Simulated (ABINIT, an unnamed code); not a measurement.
## LiF (Griceite): Raman and infrared activity

Which lines does LiF (Griceite) show in Raman and infrared spectra?

Method: DFT LDA, scalar-relativistic, plane waves, PseudoDojo norm-conserving pseudopotentials, in ABINIT 10.8.3.

## Step 1: Starting point

The structure is cubic, space group Fm-3m (No. 225). Conventional cell: a = 3.904 Å, b = 3.904 Å, c = 3.904 Å, α = 90.00°, β = 90.00°, γ = 90.00°. Li has 6 F at 1.95 Å nearest. Nearest to F lie 6 Li at 1.95 Å. Farther neighbours and most contacts between anions are not listed.

## Step 2: Relaxation

The harmonic expansion needs vanishing forces, and a free crystal bears no stress, so cell and atoms are brought to rest. Stress is more sensitive to the basis than forces are: the last 3 Ha under the cutoff are smoothed with ecutsm, and the cutoff is raised above that of the later runs.

The starting cell comes from a relaxation made beforehand in the unnamed code (LDA, PseudoDojo NC).

The input, relax.abi:

```
# relaxation
ionmov 2
optcell 2
dilatmx 1.08
ntime 40
tolmxf 1.0d-05
tolvrs 1.0d-14
prtwf 0
prtden 0
chksymtnons 0

# basis, mesh and filling
ecut 42.0
ecutsm 3.0
ngkpt 10 10 10
nshiftk 1
shiftk 0.0 0.0 0.0
istwfk *1
occopt 1
nband 5
nstep 100
diemac 9.0
prtebands 0
prtgsr 0

# cell and atoms
acell 3*1.0 Angstrom
rprim 
    0.0 1.952042402 1.952042402
    1.952042402 0.0 1.952042402
    1.952042402 1.952042402 0.0
ntypat 2
znucl 3 9
natom 2
typat 1 2
xred 
    0.0 0.0 0.0
    0.5 0.5 0.5
pp_dirpath "./pseudo"
pseudos "Li.upf, F.upf"
```

The run is started by

```bash
OMP_NUM_THREADS=1 mpirun -n 2 abinit relax.abi > relax.log
```

Numbers of over 12 decimals in the logs are rounded to 6 here.

relax.abo, the main output file:

```text
[banners, grids, parts of the stress and lines that vanish by symmetry left out]
- input  file    -> relax.abi
- output file    -> relax.abo
- root for input  files -> relaxi
[...]
Symmetries : space group Fm -3 m (#225); Bravais cF (face-center cubic)
[...]
mpw =        1676          nfft =       46656          nkpt =          47
[...]
== DATASET  1 ==================================================================
[...]
cutoff_energies: {ecut:  42.0, pawecutdg:  -1.0, }
[...]
ETOT  1  -31.778039279737    -3.178E+01 4.543E-01 1.380E+02
 ETOT  2  -31.806462980010    -2.842E-02 8.641E-05 1.189E+02
 ETOT  3  -31.831278738698    -2.482E-02 1.479E-04 1.784E+00
 ETOT  4  -31.831577220069    -2.985E-04 1.415E-06 6.415E-04
 ETOT  5  -31.831577325574    -1.055E-07 8.252E-10 4.783E-06
[...]
At SCF step   10       vres2   =  2.20E-17 < tolvrs=  1.00E-14 =>converged.
[...]
sigma(1 1)= -2.56583531E-06  sigma(3 2)=  0.00000000E+00
  sigma(2 2)= -2.56583531E-06  sigma(3 1)=  0.00000000E+00
  sigma(3 3)= -2.56583531E-06  sigma(2 1)=  0.00000000E+00
[...]
convergence: {deltae: -1.432E-12, res2:  2.200E-17, residm:  3.539E-19, diffor: null, }
etotal    :  -3.18315773E+01
[...]
ETOT  1  -31.831576915074    -3.183E+01 2.536E-12 2.669E-03
[...]
At SCF step    7       vres2   =  1.62E-15 < tolvrs=  1.00E-14 =>converged.
[...]
sigma(1 1)= -1.88002869E-06  sigma(3 2)=  0.00000000E+00
  sigma(2 2)= -1.88002869E-06  sigma(3 1)=  0.00000000E+00
  sigma(3 3)= -1.88002869E-06  sigma(2 1)=  0.00000000E+00
[...]
convergence: {deltae: -1.439E-12, res2:  1.619E-15, residm:  1.947E-18, diffor: null, }
etotal    :  -3.18315774E+01
[...]
ETOT  1  -31.831573950803    -3.183E+01 1.698E-11 2.011E-02
[...]
ETOT  7  -31.831577438180     1.176E-12 1.474E-17 1.235E-14
 ETOT  8  -31.831577438181    -1.037E-12 5.480E-20 4.669E-17
 At SCF step    8       vres2   =  4.67E-17 < tolvrs=  1.00E-14 =>converged.
[...]
sigma(1 1)= -2.03789137E-09  sigma(3 2)=  0.00000000E+00
  sigma(2 2)= -2.03789137E-09  sigma(3 1)=  0.00000000E+00
  sigma(3 3)= -2.03789138E-09  sigma(2 1)=  0.00000000E+00
[...]
convergence: {deltae: -1.037E-12, res2:  4.669E-17, residm:  5.480E-20, diffor: null, }
etotal    :  -3.18315774E+01
[...]
At Broyd/MD step   3, gradients are converged :
[...]
sigma(1 1)= -2.03789137E-09  sigma(3 2)=  0.00000000E+00
  sigma(2 2)= -2.03789137E-09  sigma(3 1)=  0.00000000E+00
  sigma(3 3)= -2.03789138E-09  sigma(2 1)=  0.00000000E+00
[...]
- sigma(1 1)= -5.99568342E-05  sigma(3 2)=  0.00000000E+00
- sigma(2 2)= -5.99568342E-05  sigma(3 1)=  0.00000000E+00
- sigma(3 3)= -5.99568343E-05  sigma(2 1)=  0.00000000E+00
[...]
fcart     -0.0000000000E+00 -0.0000000000E+00 -0.0000000000E+00
           strten     -2.0378913747E-09 -2.0378913747E-09 -2.0378913774E-09
================================================================================

[key lines of the parts left out:]
pressure_GPa:   5.9957E-05
Total energy (etotal) [Ha]= -3.18315774381806E+01
```

It took 15 s on 2 MPI ranks of Arm Neoverse V2, shared host.

Little changed from the start: no atom moved by 0.005 Å and no cell edge by 0.1 %.

This step gave:

- volume per atom: 7.445 Å³
- pressure: 6.00e-5 GPa

## Step 3: Self-consistent run for the response

The response is built on these wavefunctions, so the potential is converged far more tightly than an energy would need. The mesh is shifted off Γ, since shifted meshes converge sums over the zone faster.

The input, gs.abi:

```
# ground state
tolvrs 1.0d-16
prtden 1
prtwf 1

# basis, mesh and filling
ecut 34.0
ngkpt 8 8 8
nshiftk 4
shiftk 
    0.5 0.5 0.5
    0.5 0.0 0.0
    0.0 0.5 0.0
    0.0 0.0 0.5
istwfk *1
occopt 1
nband 5
nstep 100
diemac 9.0
prtebands 0
prtgsr 0

# cell and atoms
acell 3*1.0 Angstrom
rprim 
    0.0 1.952604928 1.952604928
    1.952604928 0.0 1.952604928
    1.952604928 1.952604928 0.0
ntypat 2
znucl 3 9
natom 2
typat 1 2
xred 
    0.0 0.0 0.0
    0.5 0.5 0.5
pp_dirpath "./pseudo"
pseudos "Li.upf, F.upf"
```

The run is started by

```bash
OMP_NUM_THREADS=1 mpirun -n 2 abinit gs.abi > gs.log
```

gs.abo, the main output file:

```text
[banners, grids, parts of the stress and lines that vanish by symmetry left out]
- input  file    -> gs.abi
- output file    -> gs.abo
- root for input  files -> gsi
[...]
Symmetries : space group Fm -3 m (#225); Bravais cF (face-center cubic)
[...]
mpw =         962          nfft =       27000          nkpt =          60
[...]
== DATASET  1 ==================================================================
[...]
cutoff_energies: {ecut:  34.0, pawecutdg:  -1.0, }
[...]
ETOT  1  -31.780210053796    -3.178E+01 2.469E-01 7.647E+01
 ETOT  2  -31.807919918323    -2.771E-02 3.201E-05 6.160E+01
 ETOT  3  -31.829979632286    -2.206E-02 1.298E-04 1.163E+00
 ETOT  4  -31.830329639525    -3.500E-04 1.466E-06 5.994E-04
 ETOT  5  -31.830329868887    -2.294E-07 1.563E-09 7.664E-07
[...]
ETOT  9  -31.830329869188    -1.528E-13 5.413E-17 3.480E-13
 ETOT 10  -31.830329869187     9.095E-13 5.347E-19 4.461E-17
 At SCF step   10       vres2   =  4.46E-17 < tolvrs=  1.00E-16 =>converged.
[...]
sigma(1 1)=  1.48609005E-04  sigma(3 2)=  0.00000000E+00
  sigma(2 2)=  1.48609005E-04  sigma(3 1)=  0.00000000E+00
  sigma(3 3)=  1.48609005E-04  sigma(2 1)=  0.00000000E+00
[...]
convergence: {deltae:  9.095E-13, res2:  4.461E-17, residm:  5.347E-19, diffor: null, }
etotal    :  -3.18303299E+01
[...]
sigma(1 1)=  1.48609005E-04  sigma(3 2)=  0.00000000E+00
  sigma(2 2)=  1.48609005E-04  sigma(3 1)=  0.00000000E+00
  sigma(3 3)=  1.48609005E-04  sigma(2 1)=  0.00000000E+00
[...]
- sigma(1 1)=  4.37222788E+00  sigma(3 2)=  0.00000000E+00
- sigma(2 2)=  4.37222788E+00  sigma(3 1)=  0.00000000E+00
- sigma(3 3)=  4.37222788E+00  sigma(2 1)=  0.00000000E+00
[...]
fcart     -0.0000000000E+00 -0.0000000000E+00 -0.0000000000E+00
           strten      1.4860900514E-04  1.4860900514E-04  1.4860900514E-04
================================================================================

[key lines of the parts left out:]
pressure_GPa:  -4.3722E+00
```

Elapsed: 5.9 s, on 2 MPI ranks.

Numbers from this step:

```yaml
pressure: -4.372 GPa
```

The cell stands at -4.4 GPa: the relaxation ran with a smoothed and higher cutoff and on another k mesh. A stress of this size shows a cutoff too low for these files.

## Step 4: The gap at rest

Empty bands on the ground state's density check that the gap assumed so far is there in this cell.

The input, gap.abi:

```
# empty bands on the ground state's density
iscf -2
getden_filepath "gso_DEN"
tolwfr 1.0d-12
nbdbuf 2
prtwf 0

# basis, mesh and filling
ecut 34.0
ngkpt 12 12 12
nshiftk 1
shiftk 0.0 0.0 0.0
istwfk *1
occopt 1
nband 9
nstep 100
diemac 9.0
prtebands 0
prtgsr 0

# cell and atoms
acell 3*1.0 Angstrom
rprim 
    0.0 1.952604928 1.952604928
    1.952604928 0.0 1.952604928
    1.952604928 1.952604928 0.0
ntypat 2
znucl 3 9
natom 2
typat 1 2
xred 
    0.0 0.0 0.0
    0.5 0.5 0.5
pp_dirpath "./pseudo"
pseudos "Li.upf, F.upf"
```

The run is started by

```bash
OMP_NUM_THREADS=1 mpirun -n 2 abinit gap.abi > gap.log
```

gap.abo, the main output file:

```text
[banners, grids, parts of the stress and lines that vanish by symmetry left out]
- input  file    -> gap.abi
- output file    -> gap.abo
- root for input  files -> gapi
[...]
Symmetries : space group Fm -3 m (#225); Bravais cF (face-center cubic)
[...]
mpw =         963          nfft =       27000          nkpt =          72
[...]
== DATASET  1 ==================================================================
[...]
cutoff_energies: {ecut:  34.0, pawecutdg:  -1.0, }
[...]
-outvars: echo values of variables after computation
            acell      1.8897261259E+00  1.8897261259E+00  1.8897261259E+00 Bohr
================================================================================
```

It took 5.3 s on 2 MPI ranks; 10 s of CPU time.

This step gave:

- gap on the k-mesh: 9.751 eV

In this cell the gap on the mesh is 9.8 eV, direct, so fixed occupations hold.

## Step 5: Zone-centre response

The derivative of the wavefunctions by k comes first, since the response to a field is built on it; then the field and the displacements that symmetry doesn't supply are solved at q = 0. By the 2n+1 theorem the first-order wavefunctions also give third derivatives: Raman tensors and the non-linear susceptibility.

It reads the wavefunctions written in step 3.

The input, dfpt_gamma.abi:

```
ndtset 3

# common to the responses
getwfk_filepath "gso_WFK"
kptopt 2
nqpt 1
qpt 0.0 0.0 0.0
asr 0
chneut 0

# d/dk
rfelfd1 2
rfdir1 1 1 1
iscf1 -3
tolwfr1 1.0d-20

# displacements, field
rfphon2 1
rfatpol2 1 2
rfdir2 1 1 1
rfelfd2 3
getddk2 1
tolvrs2 1.0d-10
prepanl2 1
prtden2 1

# third order
optdriver3 5
getden_filepath3 "gso_DEN"
get1den3 2
get1wf3 2
getddk3 1
d3e_pert1_elfd3 1
d3e_pert1_phon3 1
d3e_pert1_atpol3 1 2
d3e_pert1_dir3 1 1 1
d3e_pert2_elfd3 1
d3e_pert2_dir3 1 1 1
d3e_pert3_elfd3 1
d3e_pert3_dir3 1 1 1
usepead3 1
tolvrs3 1.0d-10

# basis, mesh and filling
ecut 34.0
ngkpt 8 8 8
nshiftk 4
shiftk 
    0.5 0.5 0.5
    0.5 0.0 0.0
    0.0 0.5 0.0
    0.0 0.0 0.5
istwfk *1
occopt 1
nband 5
nstep 100
diemac 9.0
prtebands 0
prtgsr 0

# cell and atoms
acell 3*1.0 Angstrom
rprim 
    0.0 1.952604928 1.952604928
    1.952604928 0.0 1.952604928
    1.952604928 1.952604928 0.0
ntypat 2
znucl 3 9
natom 2
typat 1 2
xred 
    0.0 0.0 0.0
    0.5 0.5 0.5
pp_dirpath "./pseudo"
pseudos "Li.upf, F.upf"
```

The run is started by

```bash
OMP_NUM_THREADS=1 mpirun -n 2 abinit dfpt_gamma.abi > dfpt_gamma.log
```

dfpt_gamma.abo, the main output file:

```text
[banners, grids, parts of the stress and lines that vanish by symmetry left out]
- input  file    -> dfpt_gamma.abi
- output file    -> dfpt_gamma.abo
- root for input  files -> dfpt_gammai
[...]
DATASET    1 : space group Fm -3 m (#225); Bravais cF (face-center cubic)
[...]
nfft =       27000          nkpt =        1024
[...]
DATASET    2 : space group Fm -3 m (#225); Bravais cF (face-center cubic)
[...]
nfft =       27000          nkpt =        1024
[...]
DATASET    3 : space group Fm -3 m (#225); Bravais cF (face-center cubic)
[...]
mpw =         962          nfft =       27000          nkpt =        1024
[...]
== DATASET  1 ==================================================================
[...]
cutoff_energies: {ecut:  34.0, pawecutdg:  -1.0, }
[...]
-  9.00000   7.00000  201202                  znucl, zion, pspdat
[...]
Perturbation : derivative vs k along direction   1
[...]
-ETOT  1  -23.067664486277     -2.307E+01 1.574E-01 0.000E+00
 ETOT  2  -23.088343724373     -2.068E-02 4.338E-04 0.000E+00
 ETOT  3  -23.088386989967     -4.327E-05 3.354E-06 0.000E+00
 ETOT  4  -23.088387149358     -1.594E-07 1.310E-08 0.000E+00
 ETOT  5  -23.088387150066     -7.085E-10 1.322E-10 0.000E+00
[...]
At SCF step   10   max residual=  9.96E-21 < tolwfr=  1.00E-20 =>converged.
[...]
Perturbation : derivative vs k along direction   2
[...]
-ETOT  1  -23.067664485955     -2.307E+01 1.574E-01 0.000E+00
[...]
At SCF step   10   max residual=  9.96E-21 < tolwfr=  1.00E-20 =>converged.
[...]
Perturbation : derivative vs k along direction   3
[...]
-ETOT  1  -23.067664485633     -2.307E+01 1.574E-01 0.000E+00
[...]
At SCF step   10   max residual=  9.96E-21 < tolwfr=  1.00E-20 =>converged.
[...]
1        1       0.5726937837   -0.0000000000
     1        2       0.2863468918    0.0000000000
     1        3       0.2863468918   -0.0000000000
     2        1       0.2863468918    0.0000000000
     2        2       0.5726937837    0.0000000000
     2        3       0.2863468918    0.0000000000
     3        1       0.2863468918   -0.0000000000
     3        2       0.2863468918    0.0000000000
     3        3       0.5726937837   -0.0000000000
[...]
== DATASET  2 ==================================================================
[...]
cutoff_energies: {ecut:  34.0, pawecutdg:  -1.0, }
[...]
Perturbation : displacement of atom   1   along direction   1
[...]
-ETOT  1  0.821178     -9.205E+02 1.040E+01 3.135E+01
[...]
At SCF step    7       vres2   =  2.93E-11 < tolvrs=  1.00E-10 =>converged.
[...]
Perturbation : displacement of atom   2   along direction   1
[...]
-ETOT  1   2.572634     -2.619E+03 5.057E+00 8.116E+02
[...]
At SCF step    8       vres2   =  7.73E-12 < tolvrs=  1.00E-10 =>converged.
[...]
Perturbation : homogeneous electric field along direction   1
[...]
-ETOT  1  -19.125264948640     -1.913E+01 1.306E-01 8.447E+02
[...]
At SCF step    8       vres2   =  7.64E-13 < tolvrs=  1.00E-10 =>converged.
[...]
Perturbation : homogeneous electric field along direction   2
[...]
-ETOT  1  -19.125264948416     -1.913E+01 1.306E-01 8.447E+02
[...]
At SCF step    8       vres2   =  7.64E-13 < tolvrs=  1.00E-10 =>converged.
[...]
Perturbation : homogeneous electric field along direction   3
[...]
-ETOT  1  -19.125264948191     -1.913E+01 1.306E-01 8.447E+02
[...]
ETOT  7  -19.371128684566     -2.039E-12 5.584E-14 1.853E-10
 ETOT  8  -19.371128684566      8.527E-14 5.636E-16 7.645E-13
 At SCF step    8       vres2   =  7.64E-13 < tolvrs=  1.00E-10 =>converged.
[...]
Dielectric tensor, in cartesian coordinates,
[...]
1    4   1    4         2.1140393875        -0.0000000000
   1    4   2    4        -0.0000000000        -0.0000000000
   1    4   3    4        -0.0000000000        -0.0000000000
   2    4   1    4        -0.0000000000        -0.0000000000
   2    4   2    4         2.1140393875        -0.0000000000
   2    4   3    4        -0.0000000000        -0.0000000000
   3    4   1    4        -0.0000000000        -0.0000000000
   3    4   2    4        -0.0000000000        -0.0000000000
   3    4   3    4         2.1140393875        -0.0000000000
  Effective charges, in cartesian coordinates,
[...]
1    1   1    4         1.0421205393         0.0000000000
   2    1   1    4        -0.0000000000         0.0000000000
   3    1   1    4         0.0000000000         0.0000000000
   1    2   1    4        -1.0409113715         0.0000000000
   2    2   1    4         0.0000000000         0.0000000000
[...]
Effective charges, in cartesian coordinates,
[...]
2    4   1    2        -0.0000000000         0.0000000000
   3    4   1    2        -0.0000000000         0.0000000000
   1    4   2    2         0.0000000000         0.0000000000
   2    4   2    2        -1.0409113718         0.0000000000
   3    4   2    2         0.0000000000         0.0000000000
   1    4   3    2        -0.0000000000         0.0000000000
   2    4   3    2         0.0000000000         0.0000000000
   3    4   3    2        -1.0409113718         0.0000000000
  Phonon wavevector (reduced coordinates) :  0.00000  0.00000  0.00000
 Phonon energies in Hartree :
[...]
Phonon frequencies in cm-1    :
-  3.414630E+00  3.414630E+00  3.414630E+00  3.408436E+02  3.408436E+02
-  3.408436E+02
  Phonon at Gamma, with non-analyticity in the
[...]
Phonon energies in Hartree :
[...]
Phonon frequencies in cm-1    :
-  3.414630E+00  3.414630E+00  3.418810E+00  3.408436E+02  3.408436E+02
-  6.707648E+02
  Phonon at Gamma, with non-analyticity in the
[...]
Phonon energies in Hartree :
[...]
Phonon frequencies in cm-1    :
-  3.414630E+00  3.414630E+00  3.418810E+00  3.408436E+02  3.408436E+02
-  6.707648E+02
  Phonon at Gamma, with non-analyticity in the
[...]
Phonon energies in Hartree :
[...]
Phonon frequencies in cm-1    :
-  3.414630E+00  3.414630E+00  3.418810E+00  3.408436E+02  3.408436E+02
-  6.707648E+02
[...]
== DATASET  3 ==================================================================
[...]
cutoff_energies: {ecut:  34.0, pawecutdg:  -1.0, }
[...]
1          1       -0.000000000       -0.000000000       -0.000000000
[...]
1          2       -0.000000000       -0.000000000       -0.000000000
[...]
1          3       -0.000000000       -0.000000000       -0.000000000
[...]
2          1       -0.000000000       -0.000000000       -0.000000000
[...]
2          2       -0.000000000       -0.000000000       -0.000000000
[...]
2          3       -0.000000000       -0.000000000       -0.000000000
[...]
strten2     0.0000000000E+00  0.0000000000E+00  0.0000000000E+00
           strten3     0.0000000000E+00  0.0000000000E+00  0.0000000000E+00
================================================================================
```

Run time: 8.4 min. Hardware: 2 MPI ranks.

Numbers from this step:

```
miss of the charge sum rule                                       : 0.001209 e
largest acoustic frequency at the zone centre before the sum rule : 3.41 cm⁻¹
highest optical zone-centre mode (no LO-TO term)                  : 340.8 cm⁻¹
lowest optical zone-centre mode                                   : 340.8 cm⁻¹
mean high-frequency dielectric constant                           : 2.114
largest Born charge in size (third of the trace)                  : 1.042 e
```

Born charge (rows field, columns displacement), before the sum rule (e), principal values of the symmetric part by kind of site:

```tsv
atom	atoms with these values	low	middle	high	mean
Li1	1	1.04	1.04	1.04	1.04
F2	1	-1.04	-1.04	-1.04	-1.04
```

In full for F2:

```
-1.04  0.00  0.00
 0.00 -1.04  0.00
 0.00  0.00 -1.04
```

High-frequency dielectric tensor:

```
2.11 0.00 0.00
0.00 2.11 0.00
0.00 0.00 2.11
```

The acoustic modes at Γ come out as far as 3.4 cm⁻¹ from zero, where they should vanish, a small numerical error; the Born charges miss their sum rule by 0.0012 e, which is good.

[end of part 1 of 2]

[Host names and launcher messages were left out of these logs when they were recorded.]

[Logs are printed without paths, hosts, clocks, repeated set-up lines and the standing remarks that a program may print on its own settings, such as how far it seeks lower states.]

[Hosts, paths, dates, database ids (printed as entryN), source tags and the programs' standing remarks are cut or masked in the printed files.]
